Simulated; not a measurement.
Records of electronic-structure calculations.

```xyz
1
Lattice="-1.593 1.593 2.516 1.593 -1.593 2.516 1.593 1.593 -2.516" Properties=species:S:1:pos:R:3 pbc="T T T" subject="In (body-centred tetragonal) as a reference phase" method="plane-wave PAW DFT, PBEsol; relaxation of a reference phase for chemical potentials; PAW set soft_1" program="unnamed code" settings="cutoff 420 eV, 17×17×17 k-mesh, smearing width 0.05 eV, PAW set soft 1" cost="1 run, 9.8 s in all on 4 threads of Arm Neoverse V1, shared host (the runs of this entry)" volume_per_atom_start_and_end="26.14 and 25.55 Å³" cell_vectors_at_the_end_lengths="3.377, 3.377, 3.377 Å"
In    0.000    0.000    0.000
```

[Logs are printed without paths, hosts, clocks, repeated set-up lines and the standing remarks that a program may print on its own settings, such as how far it seeks lower states.]

[Hosts, paths, dates, database ids (printed as entryN), source tags and the programs' standing remarks are cut or masked in the printed files.]
